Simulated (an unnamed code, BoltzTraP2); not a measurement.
**Band extrema and thermoelectric coefficients of Bi2Se3 (Paraguanajuatite)**

How do electrons and holes move in Bi2Se3 (Paraguanajuatite)? Find the band edges, their curvature and the transport coefficients against doping.

Main program and level: unnamed code; DFT LDA, scalar-relativistic, plane waves, PAW.

**Measured values to reproduce.**

“Pressure-induced phase transition in Bi2Se3 at 3 GPa: electronic topological transition or not?” (2016, arxiv:1602.05854) quotes from earlier work for Bi2Se3, rhombohedral alpha (bulk crystal): band gap (bulk band gap, quoted from earlier experiment) about 0.35 eV [literature value quoted in passing; method, temperature and doping not given].

### Step 1. Starting point

Symmetry: R-3m, No. 166, trigonal system. The conventional cell has a = 4.143 Å, b = 4.143 Å, c = 28.636 Å, α = 90.00°, β = 90.00°, γ = 120.00°. Bi has 6 Se at 2.85 to 3.07 Å nearest. Nearest to Se lie 6 Bi at 3.07 Å. Nearest to Se lie 3 Bi at 2.85 Å. Farther neighbours and most contacts between anions are not listed.

### Step 2. A first look on a coarse mesh

A coarse mesh with broad smearing shows cheaply whether there is a gap and how far the cell is from rest. The later settings follow from it.

File input.yaml:

```yaml
crystal:
  lattice:
    - [2.0715, 1.195981, 9.545333]
    - [-2.0715, 1.195981, 9.545333]
    - [0.0, -2.391962, 9.545333]
  atoms:
    - { symbol: Bi, position: [0.4008, 0.4008, 0.4008] }
    - { symbol: Bi, position: [0.5992, 0.5992, 0.5992] }
    - { symbol: Se, position: [1.0, 0.0, 0.0] }
    - { symbol: Se, position: [0.2117, 0.2117, 0.2117] }
    - { symbol: Se, position: [0.7883, 0.7883, 0.7883] }
kpoints:
  mp_grid: { grid: [6, 6, 6] }
hamiltonian:
  xc: lda
scf:
  occupations: { method: gaussian, width: 0.05 }
output:
  forces: true
  stress: true
  eigenvalues: true
```

Started as:

```sh
$ dft run input.yaml --threads 4 --pin off --max-ram 9216MiB --backend cpu --events-out ev --progress --plain --runs-dir out
```

Numbers of over 12 decimals in the logs are rounded to 6 here.

Output:

```text
basis.fft_grid_basis auto: the FFT boxes are laid along the combinations [[1, 0, -1], [0, 1, -1], [0, 0, 1]] of the cell's own vectors, 4.143, 4.143 and 9.840 Å long. The dense box has 30×30×72 points. Along the cell's own vectors, as sized, it would have 72×72×72, 5.76 times as many. Of the 12 symmetry operations that the crystal satisfies within crystal.symmetry.tolerance (time reversal apart; of a slab, those that [...]
Engine: dft, aarch64-unknown-linux-gnu
Pseudopotentials: kind: paw
Pseudopotential: Bi, paw, valence charge 15, recommended cutoff 420 eV (normal), Bi.paw
Pseudopotential: Se, paw, valence charge 16, recommended cutoff 420 eV (normal), Se.paw
Functional definition: SPW92
  exchange = slater_x
  correlation = pw_c
Crystal: 5 atoms, lattice volume = 141.890 Å³
Basis set: ecut = 420 eV, 2743 PW (Γ), FFT grids on a1−a3, a2−a3, a3
Bands: 47, of which v1, the nominal top of the filled ones, is band 39 counted from 1 (38 counted from 0)
Symmetry: 12 space group operations
Space group: R-3m (ITA 166), of the structure as read, at distance tolerance 5.2e-5 Å
k-points: 32 of 216
Non-local potential: Bi, projectors of the file, l = 0: 2, l = 1: 2, l = 2: 2, l = 3: 2
Non-local potential: Se, projectors of the file, l = 0: 2, l = 1: 2, l = 2: 3, l = 3: 1
PAW form: soft (Blöchl's): semilocal exchange-correlation on the pseudo side does not see the compensation charge
PAW frozen core: Bi, regenerated for the run's functional, and the local potential with it (the file was generated under x = pbe(κ = 0.804, μ = 0.219515), c = pbe(β = 0.066725))
PAW frozen core: Se, regenerated for the run's functional, and the local potential with it (the file was generated under x = pbe(κ = 0.804, μ = 0.219515), c = pbe(β = 0.066725))
PAW one-centre angular grid: Bi, 590 points (default); XC on 64 Gauss nodes
PAW one-centre angular grid: Se, 590 points (default); XC on 64 Gauss nodes
Initial density: superposition of atomic densities (neutral atoms: chi_scale 0, normalization atom), corrected by the library's trained network
Initial wavefunctions: pseudopotential atomic-orbital guess
Functional: x = slater, c = lda
SCF iter   1: F=—  HF=-40323.304272 eV  |F-HF|=—  |Δ(HF+E_count)|=         —  Δρ=4.44e-3  dr2=4.18e-2  ethr=1.77e-3  ⟨swp⟩=7.8  Hψ=6130  notcnv=0  defer=2
preconditioner: auto → Kerker (q_TF=auto, 2.469 Å⁻¹)  [metal: Δε(μ)=0.044 eV  Ē_g=9.316 eV  σ=0.050 eV  W_gap=0.47  n_scr=36 (ndim 8)  ℏωp=16.5 eV  f_vac=0.033  D(μ)=0.17/eV (n_scr^D=0)]
SCF iter   2: F=—  HF=-40323.296854 eV  |F-HF|=—  |Δ(HF+E_count)|=   7.42e-3  Δρ=2.65e-3  dr2=1.20e-2  ethr=5.36e-5  ⟨swp⟩=1.2  Hψ=1771  notcnv=0  defer=17
preconditioner: auto → Resta (q_TF=auto, 2.469 Å⁻¹)  ε∞=4.1  [insulator: Δε(μ)=0.074 eV  Ē_g=9.324 eV  σ=0.050 eV  W_gap=0.71  n_scr=36 (ndim 8)  ℏωp=16.5 eV  f_vac=0.031  D(μ)=0.12/eV (n_scr^D=0)  ε∞_Penn≈4.1]
SCF iter   3: F=—  HF=-40323.294589 eV  |F-HF|=—  |Δ(HF+E_count)|=   2.26e-3  Δρ=4.81e-4  dr2=6.98e-4  ethr=1.53e-5  ⟨swp⟩=2.3  Hψ=2017  notcnv=0  defer=1
automatic band count: iteration 3 solves 46 bands in place of 47: the levels show a gap, and the empty bands left out lie too high to hold charge; the band table lists the bands solved (type scf.n_extra_bands for more)
SCF iter   4: F=—  HF=-40323.294422 eV  |F-HF|=—  |Δ(HF+E_count)|=   1.67e-4  Δρ=1.72e-4  dr2=3.42e-5  ethr=8.95e-7  ⟨swp⟩=2.0  Hψ=2700  notcnv=0  defer=1
SCF iter   5: F=—  HF=-40323.294422 eV  |F-HF|=—  |Δ(HF+E_count)|=   3.90e-8  Δρ=5.12e-5  dr2=7.27e-6  ethr=4.39e-8  ⟨swp⟩=2.0  Hψ=2701  notcnv=0  defer=1
SCF iter   6: F=—  HF=-40323.294418 eV  |F-HF|=—  |Δ(HF+E_count)|=   3.46e-6  Δρ=1.87e-5  dr2=5.19e-7  ethr=9.32e-9  ⟨swp⟩=2.0  Hψ=2700  notcnv=0  defer=1
SCF iter   7: F=—  HF=-40323.294418 eV  |F-HF|=—  |Δ(HF+E_count)|=   2.66e-8  Δρ=7.82e-6  dr2=3.02e-7  ethr=1.28e-10  ⟨swp⟩=8.2  Hψ=6778  notcnv=0
SCF iter   8: F=-40323.294418 eV  HF=-40323.294418 eV  |F-HF|=6.32e-9  |Δ(HF+E_count)|=   2.61e-8  Δρ=2.51e-6  dr2=1.75e-8  ethr=1.28e-10  ⟨swp⟩=3.0  Hψ=6017  notcnv=0
SCF 1 converged in 8 iterations: F = -40323.294418 eV  dr2 = 1.75e-8
  greatest PAW one-centre occupation: 1.000 electrons in one spin orbital (limit 2), on the Se atom at site 4 (counted from 0), in its partial waves of l = 2
SCF converged after 8 iterations
Free energy (F): -40323.294418 eV
Harris-Foulkes:  -40323.294418 eV  (|F-HF|=6.32e-9)
Internal energy: -40323.294325 eV  (E = F + TS)
E sigma→0 (E₀):  -40323.294372 eV
Entropy (-TS):   -0.000093 eV (-0.019 meV/atom)
Fermi energy:    8.794352 eV
--- Per-component energies (eV) ---
  E_band       = -1367.885752
  E_kinetic    = 960.555654
  E_local      = -10393.775965  (includes V_loc(G=0)·N_el)
  E_nonlocal   = -636.104452
  E_hartree    = 4612.506203
  E_xc         = -613.043481
  E_vxc        = -586.053874  (∫ρ·V_xc dr)
  E_paw        = -26185.694881  (= ΣΔE_a)
  E_vpaw       = 62.484030  (= ΣTr[D̂ρ^β])
  E_aug_tail   = -0.002860  (compensation charges beyond the density's cutoff)
  E_ewald      = -8074.376860
  E_core_change = 6.642317  (= ΣΔE_core)
  E_smearing   = -0.000093  (= −TS)
  E_closure    = -0.000000  (closes the sum)
  Σ components = -40323.294418   (vs F -40323.294418, Δ=0.00e0)
--- Forces (eV/Å), atoms counted from 1 ---
  atom   1  Bi     0.00000000     0.00000000    -0.14305300
  atom   2  Bi     0.00000000    -0.00000000     0.14305300
  atom   3  Se     0.00000000     0.00000000     0.00000000
  atom   4  Se     0.00000000     0.00000000    -0.00702696
  atom   5  Se     0.00000000    -0.00000000     0.00702696
  max |Σ_I F_I| component: 2.86e-17 eV/Å
--- Stress (GPa, compression-positive) ---
       -1.807914       0.000000       0.000000
        0.000000      -1.807914      -0.000000
        0.000000      -0.000000      -1.903954
  P = ⅓ Tr σ = -1.8399 GPa (-18.399 kbar)
--- Band table (eV; the first three rows and the last of 32) ---
  k-point 0: bands = [... 35 lower, 6.8920, 7.5738, 7.5738, 8.7436, 8.8451, 10.0812, 10.0812, 10.7950, ... 3 higher]
  k-point 1: bands = [... 35 lower, 7.4387, 7.4698, 7.6464, 8.0716, 10.0320, 10.4393, 10.7726, 10.8654, ... 3 higher]
  k-point 2: bands = [... 35 lower, 6.3090, 7.2907, 7.5515, 8.1750, 9.6859, 10.7640, 11.0262, 11.7212, ... 3 higher]
  k-point 31: bands = [... 35 lower, 7.1526, 7.4038, 7.4038, 8.2524, 9.3127, 10.3969, 10.3969, 10.7181, ... 3 higher]
```

Wall time 3.8 s (4 threads of Arm Neoverse V1, shared host); peak memory 0.54 GiB; 14 s of CPU time.

The column dr2 measures how far the density is from self-consistency, as an energy; F and HF (Harris–Foulkes) agree once it is small.

Numbers from this step:

| Property | Result |
| --- | --- |
| free energy | -40323.2944 eV |
| pressure | -1.840 GPa |
| energy per atom | -8064.6589 eV |
| volume per atom | 28.38 Å³ |
| VBM k | 0, 0, 0 |
| CBM k | 0, 0, 0 |
| gap on the ground-state mesh | 0.1014 eV |
| direct gap on the ground-state mesh | 0.1014 eV |

Force by atom:

```tsv
atom	x (eV/Å)	y (eV/Å)	z (eV/Å)	size
Bi1	0.000	0.000	-0.143	0.143
Bi2	0.000	0.000	0.143	0.143
Se3	0.000	0.000	0.000	0.000
Se4	0.000	0.000	-0.007	0.007
Se5	0.000	0.000	0.007	0.007
```

The cell starts stretched (-1.8 GPa), and the mesh shows a gap of 0.10 eV.

### Step 3. Run at the given cell

The cell keeps its given size, so that the results do not carry the functional's error in volume. The ions relax in it.

input.yaml, the sections that differ from step 2:

```yaml
kpoints:
  mp_grid: { grid: [12, 12, 12] }
scf:
  occupations: { method: gaussian, width: 0.01 }
output:
  forces: true
  stress: true
  eigenvalues: true
  populations: true
relax:
  adjacent_minimum: "off"
  f_tol: 0.001
  max_steps: 60
# crystal, hamiltonian: as in step 2
```

Output:

```text
Warning: output.stress: scf.convergence.dr2_threshold = 1e-9 eV (the default of a walk held to its f_tol) is looser than the 5e-10 eV advised for a printed stress (1e-10 eV for each atom of the cell: 5). What an SCF threshold leaves in a stress goes as its square root, and in the free energy as the threshold itself, and one threshold admits the most on a small cell: [figures from the program's tests cut] Every solve  [...]
[...]
Crystal: 5 atoms, lattice volume = 141.890 Å³
Basis set: ecut = 420 eV, 2743 PW (Γ), FFT grids on a1−a3, a2−a3, a3
Bands: 47, of which v1, the nominal top of the filled ones, is band 39 counted from 1 (38 counted from 0)
Symmetry: 12 space group operations
[...]
k-points: 189 of 1728
[...]
SCF iter   1: F=—  HF=-40323.301146 eV  |F-HF|=—  |Δ(HF+E_count)|=         —  Δρ=4.34e-3  dr2=3.61e-2  ethr=1.77e-3  ⟨swp⟩=7.4  Hψ=35918  notcnv=0
[...]
SCF iter   7: F=-40323.292157 eV  HF=-40323.292157 eV  |F-HF|=1.41e-8  |Δ(HF+E_count)|=   1.36e-7  Δρ=5.81e-6  dr2=8.38e-8  ethr=1.28e-10  ⟨swp⟩=10.2  Hψ=44121  notcnv=0
SCF 1 converged in 7 iterations: F = -40323.292157 eV  dr2 = 8.38e-8
[...]
relax step   1: F+E_penalty+E_count = -40323.29215702 eV  Δ(F+E_penalty+E_count) = +0.000e0 eV  max|allowed force component| = 1.151e-1 eV/Å  Δτ_max = 0.0000 Å  (7 SCF iters, dr2 threshold 1.00e-7 eV, accepted)
[...]
iter 1 solved again at ethr=8.29e-6 eV; its pass at ethr=3.10e-3 eV (dr2=6.47e-3 eV) is discarded
[...]
SCF iter   6: F=-40323.292477 eV  HF=-40323.292477 eV  |F-HF|=1.99e-7  |Δ(HF+E_count)|=   1.93e-7  Δρ=1.17e-5  dr2=3.12e-7  ethr=1.06e-9  ⟨swp⟩=9.7  Hψ=42955  notcnv=0
SCF 2 converged in 6 iterations: F = -40323.292477 eV  dr2 = 3.12e-7
relax step   2: F+E_penalty+E_count = -40323.29247723 eV  Δ(F+E_penalty+E_count) = -3.202e-4 eV  max|allowed force component| = 1.693e-1 eV/Å  Δτ_max = 0.0514 Å  (6 SCF iters, dr2 threshold 8.28e-7 eV, accepted)
SCF iter   1: F=—  HF=-40323.296245 eV  |F-HF|=—  |Δ(HF+E_count)|=         —  Δρ=1.10e-3  dr2=1.26e-3  ethr=1.63e-5  ⟨swp⟩=5.3  Hψ=23702  notcnv=0  defer=281
[...]
SCF iter   5: F=-40323.295853 eV  HF=-40323.295853 eV  |F-HF|=1.19e-7  |Δ(HF+E_count)|=   4.76e-6  Δρ=1.66e-5  dr2=4.42e-7  ethr=2.30e-9  ⟨swp⟩=10.1  Hψ=38164  notcnv=0
SCF 3 converged in 5 iterations: F = -40323.295853 eV  dr2 = 4.42e-7
relax step   3: F+E_penalty+E_count = -40323.29585272 eV  Δ(F+E_penalty+E_count) = -3.375e-3 eV  max|allowed force component| = 5.376e-3 eV/Å  Δτ_max = 0.0250 Å  (5 SCF iters, dr2 threshold 1.79e-6 eV, accepted)
[...]
relax step   4: F+E_penalty+E_count = -40323.29585290 eV  Δ(F+E_penalty+E_count) = -1.776e-7 eV  max|allowed force component| = 5.360e-3 eV/Å  Δτ_max = 0.0000 Å  (5 SCF iters, accepted)
SCF iter   1: F=—  HF=-40323.295868 eV  |F-HF|=—  |Δ(HF+E_count)|=         —  Δρ=6.65e-5  dr2=5.06e-6  ethr=5.07e-8  ⟨swp⟩=3.2  Hψ=22433  notcnv=0  defer=281
[...]
SCF iter   6: F=-40323.295861 eV  HF=-40323.295861 eV  |F-HF|=0.00e0  |Δ(HF+E_count)|=   1.22e-9  Δρ=3.24e-7  dr2=1.70e-10  ethr=2.30e-12  ⟨swp⟩=8.1  Hψ=32792  notcnv=0
SCF 5 converged in 6 iterations: F = -40323.295861 eV  dr2 = 1.70e-10
relax step   5: F+E_penalty+E_count = -40323.29586062 eV  Δ(F+E_penalty+E_count) = -7.721e-6 eV  max|allowed force component| = 5.172e-4 eV/Å  Δτ_max = 0.0015 Å  (6 SCF iters, accepted)
SCF converged after 6 iterations
Free energy (F): -40323.295861 eV
[...]
Internal energy: -40323.295861 eV  (E = F + TS)
E sigma→0 (E₀):  -40323.295861 eV
Fermi energy:    8.763261 eV
[...]
--- Forces (eV/Å), atoms counted from 1 ---
  atom   1  Bi     0.00000000     0.00000000     0.00022417
  atom   2  Bi     0.00000000    -0.00000000    -0.00022417
  atom   3  Se    -0.00000000    -0.00000000     0.00000000
  atom   4  Se     0.00000000     0.00000000     0.00051718
  atom   5  Se     0.00000000    -0.00000000    -0.00051718
  max |Σ_I F_I| component: 4.63e-18 eV/Å
--- Stress (GPa, compression-positive) ---
       -1.577448       0.000000       0.000000
        0.000000      -1.577448      -0.000000
        0.000000      -0.000000      -1.344464
  P = ⅓ Tr σ = -1.4998 GPa (-14.998 kbar)
--- Band table (eV; the first three rows and the last of 189) ---
  k-point 0: bands = [... 35 lower, 6.9202, 7.5308, 7.5308, 8.7156, 8.8110, 10.0646, 10.0646, 10.7767, ... 4 higher]
  k-point 1: bands = [... 35 lower, 7.2442, 7.4133, 7.4872, 8.3146, 9.4013, 10.2452, 10.3022, 11.0557, ... 4 higher]
  k-point 2: bands = [... 35 lower, 7.4348, 7.4454, 7.6398, 8.0569, 10.0065, 10.4571, 10.7416, 10.8571, ... 4 higher]
  k-point 188: bands = [... 35 lower, 7.1663, 7.3515, 7.3515, 8.2338, 9.2712, 10.3546, 10.3546, 10.6988, ... 4 higher]
--- Relaxed structure (5 steps of the walk, 5 accepted, 0 SCFs on fresh bases) ---
  F+E_penalty+E_count = -40323.29586062 eV   max|allowed force component| = 5.172e-4 eV/Å
  atoms:
    - { symbol: Bi, position: [0.399854, 0.399854, 0.399854] }
    - { symbol: Bi, position: [0.600146, 0.600146, 0.600146] }
    - { symbol: Se, position: [1.0, 0.0, 0.0] }
    - { symbol: Se, position: [0.212669, 0.212669, 0.212669] }
    - { symbol: Se, position: [0.787331, 0.787331, 0.787331] }
--- Löwdin populations: 5 sites ---
  site symbol       q [e]
     0     Bi     14.3880
     1     Bi     14.3880
     2     Se     16.4623
     3     Se     16.2909
     4     Se     16.2909
  spilling = 0.002305 (of n_electrons = 78.000000)
```

Wall time 90 s (4 threads); peak memory 1.1 GiB.

The steps of the relaxation:

```tsv
step	energy less that of the first step (eV)	largest force component (eV/Å)
1	0.0000	0.1151
2	-0.0003	0.1693
3	-0.0037	0.0054
4	-0.0037	0.0054
5	-0.0037	0.0005
```

Forces are held to the 12 operations that the run works with; a distortion that breaks them can't arise in this run.

The atoms that moved most (Å):

```tsv
atom	dx	dy	dz	length
Se4	0.000	0.000	0.028	0.028
Se5	0.000	0.000	-0.028	0.028
Bi1	0.000	0.000	-0.027	0.027
Bi2	0.000	0.000	0.027	0.027
```

This step gave:

| Item | Value |
| --- | --- |
| free energy | -40323.2959 eV |
| pressure | -1.500 GPa |
| energy per atom | -8064.6592 eV |
| gap on the ground-state mesh | 0.09539 eV |
| direct gap on the ground-state mesh | 0.09539 eV |

The relaxation ends 0.7 meV an atom lower, with a largest force component of 5.2e-4 eV/Å.

### Step 4. Bands over the whole zone

A mesh of 12×12×12 points at fixed density shows where the extrema lie and feeds the interpolation.

File input.yaml:

```yaml
crystal:
  lattice:
    - [2.0714999284, 1.1959810413, 9.545333]
    - [-2.0714999284, 1.1959810413, 9.545333]
    - [0.0, -2.3919620826, 9.545333]
  atoms:
    - { symbol: Bi, position: [0.3998539317, 0.3998539317, 0.3998539317] }
    - { symbol: Bi, position: [0.6001460683, 0.6001460683, 0.6001460683] }
    - { symbol: Se, position: [1.0, 0.0, 0.0] }
    - { symbol: Se, position: [0.2126694294, 0.2126694294, 0.2126694294] }
    - { symbol: Se, position: [0.7873305706, 0.7873305706, 0.7873305706] }
kpoints:
  mp_grid: { grid: [12, 12, 12] }
  band_path:
    path:
      - [[0.0, 0.0, 0.0], [0.5, 0.5, 0.5], [0.82286747, 0.17713253, 0.5]]
      - [[0.5, -0.17713253, 0.17713253], [0.5, 0.0, 0.0], [0.0, 0.0, 0.0], [0.33856627, -0.33856627, 0.0]]
      - [[0.66143373, 0.0, 0.33856627], [0.5, 0.0, 0.5], [0.0, 0.0, 0.0]]
    npoints: 8
hamiltonian:
  xc: lda
scf:
  occupations: { method: gaussian, width: 0.01 }
  n_extra_bands: 11
output:
  eigenvalues: true
  boltztrap: { nscf_kmesh: [12, 12, 12] }
checkpoint:
  read: start.run
  write: ck
  compress: false
  write_wavefunctions: false
  write_every: 100000
```

Output:

```text
[...]
Crystal: 5 atoms, lattice volume = 141.890 Å³
Basis set: ecut = 420 eV, 2743 PW (Γ), FFT grids on a1−a3, a2−a3, a3
Bands: 50, of which v1, the nominal top of the filled ones, is band 39 counted from 1 (38 counted from 0)
Symmetry: 12 space group operations
[...]
k-points: 189 of 1728
[...]
Stability of the state it starts from, as read at its close in the unpolarized treatment: not read negative (Ritz values of 1 − χ₀K, real part plus size of imaginary part, from 1.1 to 1.9, by its mixing steps under the symmetry group of the SCF that read it)
[...]
SCF iter   1: F=—  HF=-40323.295860 eV  |F-HF|=—  |Δ(HF+E_count)|=         —  Δρ=4.37e-7  dr2=2.14e-10  ethr=1.01e-7  ⟨swp⟩=4.8  Hψ=68999  notcnv=0
eigensolver tolerance schedule: the retry pair's looser diagonalisation over-reported the residual by 368543.17 of it (diagonalisation noise at an unbounded share of the residual, at the tolerance the schedule requests for it); recorded, not acted on — ethr = c·dr2/N_el stays at c = 1.0e-1
[...]
SCF iter   2: F=-40323.295861 eV  HF=-40323.295861 eV  |F-HF|=2.18e-11  |Δ(HF+E_count)|=   7.38e-7  Δρ=2.63e-7  dr2=8.55e-11  ethr=1.00e-12  ⟨swp⟩=7.9  Hψ=45038  notcnv=0
SCF 1 converged in 2 iterations: F = -40323.295861 eV  dr2 = 8.55e-11
[...]
NSCF: frozen V_eff on 59 k-points
[...]
SCF converged after 2 iterations
Free energy (F): -40323.295861 eV
[...]
Internal energy: -40323.295861 eV  (E = F + TS)
E sigma→0 (E₀):  -40323.295861 eV
Fermi energy:    8.763262 eV
[...]
--- Band table (eV; the first three rows and the last of 189) ---
  k-point 0: bands = [... 35 lower, 6.9202, 7.5308, 7.5308, 8.7156, 8.8110, 10.0646, 10.0646, 10.7767, ... 7 higher]
  k-point 1: bands = [... 35 lower, 7.2442, 7.4133, 7.4872, 8.3146, 9.4013, 10.2452, 10.3022, 11.0557, ... 7 higher]
  k-point 2: bands = [... 35 lower, 7.4348, 7.4454, 7.6398, 8.0569, 10.0065, 10.4571, 10.7416, 10.8571, ... 7 higher]
  k-point 188: bands = [... 35 lower, 7.1663, 7.3515, 7.3515, 8.2338, 9.2712, 10.3546, 10.3546, 10.6988, ... 7 higher]
```

It took 30 s on 4 threads; peak memory 1.1 GiB; 2 min of CPU time.

Numbers from this step:

- gap on the ground-state mesh: 0.09538 eV
- direct gap on the ground-state mesh: 0.09538 eV

The electronic bands at the labelled points (eV, zero at the Fermi level of the run; v1 is the highest filled band, c1 the lowest empty one):

```tsv
point	v4	v3	v2	v1	c1	c2	c3	c4
Γ	-1.84	-1.23	-1.23	-0.05	0.05	1.30	1.30	2.01
halfway	-1.74	-1.31	-1.31	-0.36	0.35	1.43	1.43	1.98
T	-1.60	-1.41	-1.41	-0.53	0.51	1.59	1.59	1.94
halfway	-1.75	-1.72	-1.17	-1.00	1.75	2.22	2.35	2.60
H2	-2.68	-1.89	-1.07	-0.72	1.60	2.18	2.79	3.75
jump to H0	-2.68	-1.89	-1.07	-0.72	1.60	2.18	2.79	3.75
halfway	-2.46	-2.12	-1.70	-1.28	2.18	2.45	3.11	3.23
L	-3.00	-2.13	-1.25	-0.60	0.74	1.87	2.91	3.09
halfway	-1.89	-1.26	-1.17	-0.55	1.10	1.88	2.10	2.68
Γ	-1.84	-1.23	-1.23	-0.05	0.05	1.30	1.30	2.01
halfway	-2.58	-1.12	-0.70	-0.63	1.22	1.61	2.08	3.08
S0	-3.00	-1.76	-1.22	-0.70	1.61	2.46	2.55	3.99
jump to S2	-3.00	-1.76	-1.22	-0.70	1.61	2.46	2.55	3.99
halfway	-3.10	-1.25	-0.81	-0.56	1.28	1.48	2.12	3.81
F	-1.96	-1.89	-1.65	-1.02	1.28	1.90	2.51	2.94
halfway	-1.96	-1.46	-1.36	-1.02	1.49	2.17	2.21	2.68
Γ	-1.84	-1.23	-1.23	-0.05	0.05	1.30	1.30	2.01
```

The path shows a direct gap of 0.10 eV (valence top at Γ, conduction bottom at Γ).

[end of part 1 of 3]

[Launcher and loader lines and one remark on files are left out of these logs.]

[Logs are printed without paths, hosts, clocks, repeated set-up lines and the standing remarks that a program may print on its own settings, such as how far it seeks lower states.]

[Hosts, paths, dates, database ids (printed as entryN), source tags and the programs' standing remarks are cut or masked in the printed files.]
